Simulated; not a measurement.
## V_Al (−2) in a 64-atom cell of AlH3 (R-3c)

Wanted: the geometry of V_Al at charge −2 in AlH3 (R-3c), and the states that it brings. We take a cell of 64 host atoms with 1 Al taken out.

Calculated with an electronic-structure code; plane-wave PAW DFT, PBEsol; relaxation and single points of a defect supercell at fixed charge in a uniform background.

**1. The structure**

The cell holds 63 atoms: 15 Al and 48 H. Its edges and angles: a = 9.317 Å, b = 9.317 Å, c = 9.317 Å, α = 55.6°, β = 55.6°, γ = 55.6°. It derives from AlH3 (space group R-3c). Nearest the centre at fractional (0.500, 0.500, 0.500): H23 at 1.72 Å, H28 at 1.72 Å, H38 at 1.72 Å, H13 at 1.72 Å, H56 at 1.72 Å, H43 at 1.72 Å, H39 at 3.09 Å, H21 at 3.09 Å. The cell carries charge −2.

As a file:

```xyz
63
Lattice="4.3455 2.5088 7.8505 -4.3455 2.5088 7.8505 0.0000 -5.0177 7.8505" Properties=species:S:1:pos:R:3 pbc="T T T"
Al    0.0000    0.0000    5.8878
Al    0.0000    0.0000    0.0000
H    -0.7552    1.2008    4.9065
H     1.4175    0.0536    4.9065
H     0.6623    1.2544    6.8691
H    -1.4175   -0.0536    6.8691
H     0.7552   -1.2008    6.8691
H    -0.6623   -1.2544    4.9065
Al    0.0000   -2.5088    9.8131
Al    0.0000   -2.5088    3.9252
H    -0.7552   -1.3081    8.8318
H     1.4175   -2.4552    8.8318
H     0.6623   -1.2544   10.7944
H    -1.4175   -2.5625   10.7944
H     0.7552   -3.7096   10.7944
H    -0.6623   -3.7633    8.8318
Al   -2.1727    1.2544    9.8131
Al   -2.1727    1.2544    3.9252
H    -2.9279    2.4552    8.8318
H    -0.7552    1.3081    8.8318
H    -1.5104    2.5088   10.7944
H    -3.5902    1.2008   10.7944
H    -1.4175    0.0536   10.7944
H    -2.8350    0.0000    8.8318
Al   -2.1727   -1.2544   13.7383
Al   -2.1727   -1.2544    7.8505
H    -2.9279   -0.0536   12.7570
H    -0.7552   -1.2008   12.7570
H    -1.5104    0.0000   14.7196
H    -3.5902   -1.3081   14.7196
H    -1.4175   -2.4552   14.7196
H    -2.8350   -2.5088   12.7570
Al    2.1727    1.2544    9.8131
Al    2.1727    1.2544    3.9252
H     1.4175    2.4552    8.8318
H     3.5902    1.3081    8.8318
H     2.8350    2.5088   10.7944
H     0.7552    1.2008   10.7944
H     2.9279    0.0536   10.7944
H     1.5104    0.0000    8.8318
Al    2.1727   -1.2544   13.7383
Al    2.1727   -1.2544    7.8505
H     1.4175   -0.0536   12.7570
H     3.5902   -1.2008   12.7570
H     2.8350    0.0000   14.7196
H     0.7552   -1.3081   14.7196
H     2.9279   -2.4552   14.7196
H     1.5104   -2.5088   12.7570
Al    0.0000    2.5088   13.7383
Al    0.0000    2.5088    7.8505
H    -0.7552    3.7096   12.7570
H     1.4175    2.5625   12.7570
H     0.6623    3.7633   14.7196
H    -1.4175    2.4552   14.7196
H     0.7552    1.3081   14.7196
H    -0.6623    1.2544   12.7570
Al    0.0000    0.0000   17.6635
H    -0.7552    1.2008   16.6822
H     1.4175    0.0536   16.6822
H     0.6623    1.2544   18.6448
H    -1.4175   -0.0536   18.6448
H     0.7552   -1.2008   18.6448
H    -0.6623   -1.2544   16.6822
```

Screening for the image-charge correction: ε∞ = (4.97, 4.97, 5.17), ε0 = (11.61, 11.61, 14.44), computed on the host (DFPT, PBEsol).

The cell's shortest repeat is 8.7 Å.

The total moment is held at 1 μB.

**2. Relaxation, PBEsol**

Random displacements of about 0.05 Å break the site symmetry at the start, so that the relaxation can reach a distorted minimum if there is one. Forces are taken at the zone centre alone. The cell holds 2 electrons more than the neutral one, with a uniform background that keeps it neutral on the whole. The electron count is odd, so at least one spin is unpaired; this run locks the moment at 1 μB.

A first try with fixed occupations did not converge (100 cycles in all, 57 s). This run has a Fermi–Dirac width of 0.01 eV.

Input file qm2_M1.relax_smeared/input.yaml:

```yaml
crystal:
  lattice:
    - [2.17272665, 1.25442433, 3.92522727]
    - [-2.17272665, 1.25442433, 3.92522727]
    - [0.0, -2.50884862, 3.92522728]
  atoms:
    - { symbol: Al, position: [0.5, 0.5, 0.5] }
    - { symbol: Al, position: [0.0, 0.0, 0.0] }
    - { symbol: H, position: [0.40241194, 0.75, 0.09758806] }
    - { symbol: H, position: [0.75, 0.09758806, 0.40241194] }
    - { symbol: H, position: [0.90241194, 0.59758806, 0.25] }
    - { symbol: H, position: [0.25, 0.90241194, 0.59758806] }
    - { symbol: H, position: [0.59758806, 0.25, 0.90241194] }
    - { symbol: H, position: [0.09758806, 0.40241194, 0.75] }
  supercell: [2, 2, 2]
  defects: [{ vacancy: 57 }]
total_charge: -2
basis:
  ecutwfc: 420
  xc_grid: 2
hamiltonian:
  xc: pbesol
kpoints:
  mp_grid: { grid: [1, 1, 1] }
magnetization:
  spin_polarized: true
  initial_magnetization: 1
  spin_locking: { lock_magnetization: hard }
scf:
  occupations: { method: fermi_dirac, width: 0.01 }
  max_iter: 100
output:
  forces: true
  charged_corrections:
    epsilon: [4.97, 4.97, 5.17]
    static_epsilon: [11.61, 11.61, 14.44]
relax:
  f_tol: 0.01
  max_steps: 80
  random_displacement: { amplitude: 0.05, seed: 2640 }
checkpoint:
  write: "../qm2_M1.relax_smeared.run"
  compress: false
  write_wavefunctions: true
  write_every: 100000
```

Run with:

```bash
dft run input.yaml --threads 2 --pin off --max-ram 3768MiB --backend cpu --events-out ev --progress --plain --runs-dir out
```

Numbers of over 12 decimals in the logs are rounded to 6 here.

Output:

```text
[... repeated set-up lines and file paths are left out, and long positions are rounded to six places ...]
Engine: dft, aarch64-unknown-linux-gnu
Pseudopotentials: kind: paw
Pseudopotential: Al, paw, valence charge 3, recommended cutoff 420 eV (normal), Al.paw
Pseudopotential: H, paw, valence charge 1, recommended cutoff 420 eV (normal), H.paw
Functional definition: PBEsol
  exchange = pbesol_x
  correlation = pbesol_c
Crystal: 63 atoms, lattice volume = 513.518 Å³
Basis set: ecut = 420 eV, 10017 PW (Γ), exchange–correlation on 128×128×128 points (8 copies of the dense FFT grid, shifted against one another)
Bands: 111, of which v1, the nominal top of the filled ones, is band 48 counted from 1 (47 counted from 0)
Symmetry: 1 space group operations
k-points: 1
Non-local potential: Al, projectors of the file, l = 0: 2, l = 1: 2, l = 2: 1
Non-local potential: H, projectors of the file, l = 0: 2, l = 1: 1
PAW form: soft (Blöchl's): semilocal exchange-correlation on the pseudo side does not see the compensation charge
PAW frozen core: Al, regenerated for the run's functional, and the local potential with it (the file was generated under x = pbe(κ = 0.804, μ = 0.219515), c = pbe(β = 0.066725))
PAW one-centre angular grid: Al, 110 points (default); XC on 64 Gauss nodes
PAW one-centre angular grid: H, 110 points (default); XC on 64 Gauss nodes
Initial density: superposition of atomic densities (chi_scale 0.1, normalization cell, long waves kept (reshape's long-wave potential 0.05 eV rms))
Starting moments: Σ|m| = 1 μB on 63 of 63 sites
Initial wavefunctions: pseudopotential atomic-orbital guess
Functional: x = pbesol(κ = 0.804, μ = 0.123457), c = pbesol(β = 0.046)
SCF iter   1: F=—  HF=-8614.823854 eV  |F-HF|=—  |Δ(HF+E_count)|=         —  Δρ=4.17e-2 (↑4.17e-2 ↓4.14e-2)  dr2=2.71e1  dr2_m=7.45e-2  M=1.000 μB ∫|m|=1.023 μB  β_m=0.30  ethr=3.10e-3  ⟨swp⟩=6.5  Hψ=1076  notcnv=0  defer=83
preconditioner: auto → Resta (q_TF=auto, 2.059 Å⁻¹)  ε∞=2.9  [insulator: Δε(μ)=0.214 eV  Ē_g=11.591 eV  σ=0.010 eV  W_gap=1.00  n_scr=70 (ndim 8)  ℏωp=16.0 eV  f_vac=0.000  D(μ)=0.00/eV (n_scr^D=0)  ε∞_Penn≈2.9]
spin=Collinear: Resta preconditioning applied to the charge; magnetization (m = ρ↑ − ρ↓) channel mixes plain (no charge-response kernel on spin).
SCF iter   2: F=—  HF=-8610.169622 eV  |F-HF|=—  |Δ(HF+E_count)|=    4.65e0  Δρ=2.86e-2 (↑2.86e-2 ↓2.84e-2)  dr2=1.29e1  dr2_m=3.87e-2  M=1.000 μB ∫|m|=1.028 μB  β_m=0.63  ethr=3.10e-3  ⟨swp⟩=3.0  Hψ=353  notcnv=0  defer=104
SCF iter   3: F=—  HF=-8605.831035 eV  |F-HF|=—  |Δ(HF+E_count)|=    4.34e0  Δρ=8.76e-3 (↑2.18e-3 ↓8.76e-3)  dr2=9.72e-1  dr2_m=7.60e-2  M=1.000 μB ∫|m|=1.079 μB  β_m=0.68  ethr=3.10e-3  ⟨swp⟩=2.0  Hψ=220  notcnv=0  defer=104
SCF iter   4: F=—  HF=-8605.796730 eV  |F-HF|=—  |Δ(HF+E_count)|=   3.43e-2  Δρ=4.77e-3 (↑1.45e-3 ↓4.77e-3)  dr2=3.21e-1  dr2_m=2.05e-2  M=1.000 μB ∫|m|=1.071 μB  β_m=0.60  ethr=1.02e-3  ⟨swp⟩=1.0  Hψ=256  notcnv=0  defer=112
SCF iter   5: F=—  HF=-8605.773606 eV  |F-HF|=—  |Δ(HF+E_count)|=   2.31e-2  Δρ=2.77e-3 (↑8.56e-4 ↓2.77e-3)  dr2=1.13e-1  dr2_m=6.99e-3  M=1.000 μB ∫|m|=1.067 μB  β_m=0.52  ethr=3.38e-4  ⟨swp⟩=2.0  Hψ=121  notcnv=0  defer=112
SCF iter   6: F=—  HF=-8605.770980 eV  |F-HF|=—  |Δ(HF+E_count)|=   2.63e-3  Δρ=1.81e-3 (↑3.85e-4 ↓1.81e-3)  dr2=4.11e-2  dr2_m=3.45e-3  M=1.000 μB ∫|m|=1.069 μB  β_m=0.76  ethr=1.19e-4  ⟨swp⟩=2.0  Hψ=115  notcnv=0  defer=112
SCF iter   7: F=—  HF=-8605.773731 eV  |F-HF|=—  |Δ(HF+E_count)|=   2.75e-3  Δρ=3.09e-3 (↑1.66e-4 ↓3.09e-3)  dr2=1.17e-1  dr2_m=1.05e-2  M=1.000 μB ∫|m|=1.060 μB  β_m=0.45  ethr=4.33e-5  ⟨swp⟩=2.0  Hψ=152  notcnv=0  defer=112  recentre
SCF iter   8: F=—  HF=-8605.768888 eV  |F-HF|=—  |Δ(HF+E_count)|=   4.84e-3  Δρ=5.68e-4 (↑1.26e-4 ↓5.68e-4)  dr2=4.14e-3  dr2_m=3.83e-4  M=1.000 μB ∫|m|=1.062 μB  β_m=0.50  ethr=4.33e-5  ⟨swp⟩=1.5  Hψ=113  notcnv=0  defer=112
SCF iter   9: F=—  HF=-8605.768921 eV  |F-HF|=—  |Δ(HF+E_count)|=   3.33e-5  Δρ=1.03e-4 (↑5.51e-5 ↓1.03e-4)  dr2=1.56e-4  dr2_m=1.03e-5  M=1.000 μB ∫|m|=1.062 μB  β_m=0.52  ethr=4.35e-6  ⟨swp⟩=1.0  Hψ=183  notcnv=0  defer=112
SCF iter  10: F=—  HF=-8605.769104 eV  |F-HF|=—  |Δ(HF+E_count)|=   1.83e-4  Δρ=7.52e-5 (↑2.34e-5 ↓7.52e-5)  dr2=7.32e-5  dr2_m=6.26e-6  M=1.000 μB ∫|m|=1.062 μB  β_m=0.66  ethr=1.64e-7  ⟨swp⟩=1.5  Hψ=167  notcnv=0  defer=112
SCF iter  11: F=—  HF=-8605.769106 eV  |F-HF|=—  |Δ(HF+E_count)|=   2.29e-6  Δρ=1.21e-5 (↑5.44e-6 ↓1.21e-5)  dr2=1.92e-6  dr2_m=1.96e-7  M=1.000 μB ∫|m|=1.062 μB  β_m=0.67  ethr=2.63e-9  ⟨swp⟩=3.0  Hψ=473  notcnv=0
SCF iter  12: F=—  HF=-8605.769107 eV  |F-HF|=—  |Δ(HF+E_count)|=   1.64e-7  Δρ=4.53e-6 (↑1.41e-6 ↓4.53e-6)  dr2=2.65e-7  dr2_m=2.78e-8  M=1.000 μB ∫|m|=1.062 μB  β_m=0.66  ethr=2.02e-9  ⟨swp⟩=3.0  Hψ=359  notcnv=0
SCF iter  13: F=-8605.769107 eV  HF=-8605.769107 eV  |F-HF|=1.75e-8  |Δ(HF+E_count)|=   5.51e-9  Δρ=1.72e-6 (↑5.98e-7 ↓1.72e-6)  dr2=3.29e-8  dr2_m=4.09e-9  M=1.000 μB ∫|m|=1.063 μB  ethr=2.79e-10  ⟨swp⟩=2.0  Hψ=325  notcnv=0
SCF 1 converged in 13 iterations: F = -8605.769107 eV  dr2 = 3.29e-8
  greatest PAW one-centre occupation: 0.399 electrons in one spin orbital (limit 2), on the Al atom at site 48 (counted from 0), in its partial waves of l = 0
relax step   1: F+E_penalty+E_count = -8605.76910654 eV  Δ(F+E_penalty+E_count) = +0.000e0 eV  max|allowed force component| = 1.849e0 eV/Å  Δτ_max = 0.0000 Å  (13 SCF iters, dr2 threshold 2.50e-6 eV, accepted)
[... the SCF cycles and remarks between the steps are left out from here to the last step ...]
relax step   2: F+E_penalty+E_count = -8606.92713939 eV  Δ(F+E_penalty+E_count) = -1.158e0 eV  max|allowed force component| = 4.975e-1 eV/Å  Δτ_max = 0.1943 Å  (7 SCF iters, dr2 threshold 1.00e-4 eV, accepted)
relax step   3: F+E_penalty+E_count = -8607.05858094 eV  Δ(F+E_penalty+E_count) = -1.314e-1 eV  max|allowed force component| = 1.624e-1 eV/Å  Δτ_max = 0.1042 Å  (7 SCF iters, dr2 threshold 1.55e-5 eV, accepted)
relax step   4: F+E_penalty+E_count = -8607.08018993 eV  Δ(F+E_penalty+E_count) = -2.161e-2 eV  max|allowed force component| = 9.172e-2 eV/Å  Δτ_max = 0.0480 Å  (7 SCF iters, dr2 threshold 1.91e-6 eV, accepted)
relax step   5: F+E_penalty+E_count = -8607.08596267 eV  Δ(F+E_penalty+E_count) = -5.773e-3 eV  max|allowed force component| = 2.965e-2 eV/Å  Δτ_max = 0.0358 Å  (7 SCF iters, dr2 threshold 8.96e-7 eV, accepted)
relax step   6: F+E_penalty+E_count = -8607.08692701 eV  Δ(F+E_penalty+E_count) = -9.643e-4 eV  max|allowed force component| = 2.513e-2 eV/Å  Δτ_max = 0.0139 Å  (7 SCF iters, accepted)
[...]
relax step  25: F+E_penalty+E_count = -8608.55889127 eV  Δ(F+E_penalty+E_count) = -2.384e-3 eV  max|allowed force component| = 3.774e-2 eV/Å  Δτ_max = 0.0577 Å  (6 SCF iters, accepted)
relax step  26: F+E_penalty+E_count = -8608.56017982 eV  Δ(F+E_penalty+E_count) = -1.289e-3 eV  max|allowed force component| = 1.661e-1 eV/Å  Δτ_max = 0.1012 Å  (6 SCF iters, accepted)
relax step  27: F+E_penalty+E_count = -8608.52205947 eV  Δ(F+E_penalty+E_count) = +3.812e-2 eV  max|allowed force component| = 1.938e-1 eV/Å  Δτ_max = 0.2000 Å  (5 SCF iters, dr2 threshold 2.76e-5 eV, rejected (line search))
relax step  28: F+E_penalty+E_count = -8608.56184622 eV  Δ(F+E_penalty+E_count) = -1.666e-3 eV  max|allowed force component| = 4.671e-2 eV/Å  Δτ_max = 0.0382 Å  (7 SCF iters, accepted)
relax step  29: F+E_penalty+E_count = -8608.53654481 eV  Δ(F+E_penalty+E_count) = +2.530e-2 eV  max|allowed force component| = 1.870e-1 eV/Å  Δτ_max = 0.0991 Å  (6 SCF iters, dr2 threshold 1.73e-7 eV, rejected (line search))
SCF iter   1: F=—  HF=-8608.570405 eV  |F-HF|=—  |Δ(HF+E_count)|=         —  Δρ=1.58e-3 (↑1.51e-3 ↓1.58e-3)  dr2=3.39e-2  dr2_m=2.27e-5  M=1.000 μB ∫|m|=1.127 μB  β_m=0.30  ethr=3.45e-4  ⟨swp⟩=5.0  Hψ=634  notcnv=0  defer=102
SCF iter   2: F=—  HF=-8608.565975 eV  |F-HF|=—  |Δ(HF+E_count)|=   4.43e-3  Δρ=1.12e-3 (↑1.06e-3 ↓1.12e-3)  dr2=1.66e-2  dr2_m=1.22e-5  M=1.000 μB ∫|m|=1.128 μB  β_m=0.65  ethr=3.57e-5  ⟨swp⟩=1.0  Hψ=256  notcnv=0  defer=112
SCF iter   3: F=—  HF=-8608.562119 eV  |F-HF|=—  |Δ(HF+E_count)|=   3.86e-3  Δρ=6.44e-5 (↑6.44e-5 ↓6.40e-5)  dr2=7.57e-5  dr2_m=3.29e-7  M=1.000 μB ∫|m|=1.128 μB  β_m=0.76  ethr=1.75e-5  ⟨swp⟩=2.0  Hψ=218  notcnv=0  defer=112
SCF iter   4: F=—  HF=-8608.562290 eV  |F-HF|=—  |Δ(HF+E_count)|=   1.70e-4  Δρ=1.45e-5 (↑1.45e-5 ↓1.42e-5)  dr2=5.02e-6  dr2_m=3.11e-8  M=1.000 μB ∫|m|=1.128 μB  β_m=0.83  ethr=7.96e-8  ⟨swp⟩=2.0  Hψ=203  notcnv=0  defer=112
SCF iter   5: F=—  HF=-8608.562292 eV  |F-HF|=—  |Δ(HF+E_count)|=   2.40e-6  Δρ=3.59e-6 (↑3.59e-6 ↓3.51e-6)  dr2=3.64e-7  dr2_m=1.76e-9  M=1.000 μB ∫|m|=1.128 μB  β_m=0.89  ethr=5.28e-9  ⟨swp⟩=2.0  Hψ=203  notcnv=0  defer=112
iter 6 did not close the SCF: its close was put off for a magnetic moment that had not settled (scf_convergence_deferred on its scf_iter line)
SCF iter   6: F=-8608.562292 eV  HF=-8608.562292 eV  |F-HF|=1.65e-8  |Δ(HF+E_count)|=   2.73e-7  Δρ=8.42e-7 (↑8.42e-7 ↓8.18e-7)  dr2=2.48e-8  dr2_m=1.03e-10  M=1.000 μB ∫|m|=1.128 μB  β_m=0.94  ethr=1.05e-10  ⟨swp⟩=4.0  Hψ=442  notcnv=0
SCF iter   7: F=-8608.562292 eV  HF=-8608.562292 eV  |F-HF|=8.86e-10  |Δ(HF+E_count)|=   2.35e-8  Δρ=1.63e-7 (↑1.63e-7 ↓1.62e-7)  dr2=8.67e-10  dr2_m=1.78e-12  M=1.000 μB ∫|m|=1.128 μB  ethr=2.61e-11  ⟨swp⟩=1.0  Hψ=435  notcnv=0
SCF 30 converged in 7 iterations: F = -8608.562292 eV  dr2 = 8.67e-10
relax step  30: F+E_penalty+E_count = -8608.56229222 eV  Δ(F+E_penalty+E_count) = -4.460e-4 eV  max|allowed force component| = 6.957e-3 eV/Å  Δτ_max = 0.0251 Å  (7 SCF iters, accepted)
NSCF: frozen V_eff on 1 k-points
the band table was solved once a step of the walk had ended and its energy, with any forces and stress, was formed, with the checks that follow a solve (1426 applications of the Hamiltonian). They found nothing against the state; [...]
SCF converged after 7 iterations
Stability checked in part: among states of this total moment the steps that led to this state did not find it unstable. No probe was made; neither looks for a lower state of another moment (fixed_total_moment; see scf.lower_state_search)
Magnetization: 1.0000 μB (48.0000 up, 47.0000 down)
Absolute magnetization: 1.1279 μB (∫|ρ↑−ρ↓|, with the PAW one-centre terms)
Spin contamination: 0.0007 ħ² per cell (⟨S²⟩ above its minimum at these occupations)
Per-site moments (μB) at R_I (Å): [(0.012576, 0.709977), (0.022786, 0.700426), (0.00163672, 0.709977), [... 60 left out ...]
Free energy (F): -8608.562292 eV
Harris-Foulkes:  -8608.562292 eV  (|F-HF|=8.86e-10)
Internal energy: -8608.562292 eV  (E = F + TS)
E sigma→0 (E₀):  -8608.562292 eV
Fermi energy:    3.637372 (↑ 4.148353, ↓ 2.613201) eV
--- Per-component energies (eV) ---
  E_band       = -182.933620
  E_kinetic    = 1037.317290
  E_local      = -707.242611  (includes V_loc(G=0)·N_el)
  E_nonlocal   = 222.384420
  E_hartree    = 183.197160
  E_xc         = -1035.002256
  E_vxc        = -1016.386126  (∫ρ·V_xc dr)
  E_paw        = -6845.693246  (= ΣΔE_a)
  E_vpaw       = -85.340820  (= ΣTr[D̂ρ^β])
  E_aug_tail   = -0.060025  (compensation charges beyond the density's cutoff)
  E_ewald      = -1463.750110
  E_core_change = 0.287085  (= ΣΔE_core)
  E_smearing   = -0.000000  (= −TS)
  E_closure    = -0.000000  (closes the sum)
  E_deformation_potential = -20.341475  (in the stress; not in F)
  Σ components = -8608.562292   (vs F -8608.562292, Δ=0.00e0)
--- Forces (eV/Å), atoms counted from 1 ---
  atom   1  Al     0.00031492     0.00000113    -0.00022659
  atom   2  Al     0.00132297    -0.00267594     0.00334519
  [... 10 atoms left out ...]
  atom  13  H     -0.00094959    -0.00227463    -0.00167084
  atom  14  H     -0.00023802     0.00005960     0.00047066
  [... 6 atoms left out ...]
  atom  21  H      0.00006656     0.00011519    -0.00033524
  [... 1 atom left out ...]
  atom  23  H      0.00070118     0.00024984     0.00042874
  [... 3 atoms left out ...]
  atom  27  H      0.00012105    -0.00060578     0.00035672
  atom  28  H      0.00172043     0.00166822    -0.00046604
  [... 9 atoms left out ...]
  atom  38  H     -0.00129485     0.00544846     0.00472734
  atom  39  H      0.00001336     0.00035720    -0.00072967
  [... 3 atoms left out ...]
  atom  43  H     -0.00695701    -0.00035304    -0.00560437
  [... 12 atoms left out ...]
  atom  56  H     -0.00071570     0.00023205     0.00003316
  [... 7 atoms left out ...]
  max |Σ_I F_I| component: 1.19e-5 eV/Å
--- Charged-cell corrections in eV (Makov–Payne, q = -2.000 e, ε = [11.610, 11.610, 14.440]) ---
  F (periodic)     = -8608.562292  (uncorrected; the corrections below are reported, never added to it)
  E_corr1          = +0.831933  (monopole, q²α_M/2ε̄L, of the cell on which ε is isotropic)
  F Makov-Payne    = -8607.730359  (F + E_corr1; no measured alignment; for a localised charge, not one spread in a band: unchecked)
  no potential alignment in this run, which stands beside a crystal: run the host's input off dft write-host-input, and read the two finished runs by dft place-levels (neither reads a slab, a wire or a sheet, whose cell leaves a vacuum)
--- Band table (eV) ---
  k-point 0 ↑: bands = ["-7.8726", "-6.0120", "-5.7237", "-5.6098", [... 103 left out ...] "12.6691", "12.7706", "12.9070", "13.1706"]
  k-point 0 ↓: bands = ["-7.8242", "-5.9651", "-5.6771", "-5.5638", [... 103 left out ...] "12.7003", "12.8092", "12.9567", "13.2334"]
--- Relaxed structure (30 steps of the walk, 27 accepted, 0 SCFs on fresh bases) ---
  F+E_penalty+E_count = -8608.56229222 eV   max|allowed force component| = 6.957e-3 eV/Å
  atoms:
    - { symbol: Al, position: [0.246895, 0.254437, 0.246094] }
    - { symbol: Al, position: [0.027229, -0.015895, -0.016423] }
    [... 10 atoms left out ...]
    - { symbol: H, position: [0.461295, 0.292399, 0.621544] }
    - { symbol: H, position: [0.109743, 0.448918, 0.803167] }
    [... 6 atoms left out ...]
    - { symbol: H, position: [0.453915, 0.797817, 0.121057] }
    [... 1 atom left out ...]
    - { symbol: H, position: [0.276117, 0.636180, 0.460603] }
    [... 3 atoms left out ...]
    - { symbol: H, position: [0.201184, 0.883916, 0.541237] }
    - { symbol: H, position: [0.368068, 0.533732, 0.718650] }
    [... 9 atoms left out ...]
    - { symbol: H, position: [0.636212, 0.355017, 0.568848] }
    - { symbol: H, position: [0.796391, 0.134043, 0.444260] }
    [... 3 atoms left out ...]
    - { symbol: H, position: [0.707157, 0.402971, 0.526010] }
    [... 12 atoms left out ...]
    - { symbol: H, position: [0.544877, 0.723121, 0.359298] }
    [... 7 atoms left out ...]
```

Wall time 2.7 min (2 threads of Arm Neoverse V1, shared host); peak memory 0.71 GiB; 5.3 min of CPU time.

Relaxation path (22 of 30):

```tsv
step	energy less that of the first step (eV)	largest force component (eV/Å)
1	0.0000	1.8489
2	-1.1580	0.4975
4	-1.3111	0.0917
5	-1.3169	0.0297
7	-1.3184	0.0212
8	-1.3201	0.0467
9	-1.3261	0.2008
11	-1.4518	0.5205
12	-1.6456	0.6858
13	-1.8599	0.2530
15	-2.0902	0.7117
16	-2.1873	3.3210
18	-2.5406	0.4280
19	-2.6103	0.3946
20	-2.6511	1.2290
22	-2.6163	0.9093
23	-2.7813	0.1988
24	-2.7874	0.0355
26	-2.7911	0.1661
27	-2.7530	0.1938
29	-2.7674	0.1870
30	-2.7932	0.0070
```

Relaxation steps 22, 27, 29 were tried and not accepted.

The atoms that moved most (Å, from the sites as typed, ahead of the random displacement, the mean shift of all atoms taken out):

```tsv
atom	dx	dy	dz	length
H38	0.471	-1.564	1.449	2.184
Al33	0.247	0.003	-0.223	0.333
H36	0.204	-0.015	-0.123	0.239
H43	-0.091	0.203	0.084	0.238
Al2	0.192	0.115	-0.044	0.228
Al25	0.130	0.033	-0.133	0.189
Al41	0.068	-0.142	0.090	0.181
H51	-0.028	0.173	0.015	0.176
```

The largest force component ends at 0.0070 eV/Å, within the tolerance of 0.01 eV/Å. The energy fell by 2.79 eV, counted from the randomly displaced start.

The atoms nearest to the centre after the run:

```tsv
atom	distance (Å)
H38	1.360
H43	1.706
H13	1.734
H28	1.794
H23	1.856
H56	1.870
Al25	3.009
H48	3.042
H39	3.043
Al9	3.055
Al17	3.101
```

Among the atoms that came to bonding distance: H43–H38 0.79 Å (from 2.42).

[end of part 1 of 2]

[Logs are printed without paths, hosts, clocks, repeated set-up lines and the standing remarks that a program may print on its own settings, such as how far it seeks lower states.]

[Hosts, paths, dates, database ids (printed as entryN), source tags and the programs' standing remarks are cut or masked in the printed files.]

[A defect's name tells the site on which it was built; relaxed atoms can leave that site.]

[For some hosts the program warned that the k-mesh of the response run may be too coarse for force constants and the static dielectric constant; such warnings are not shown here.]
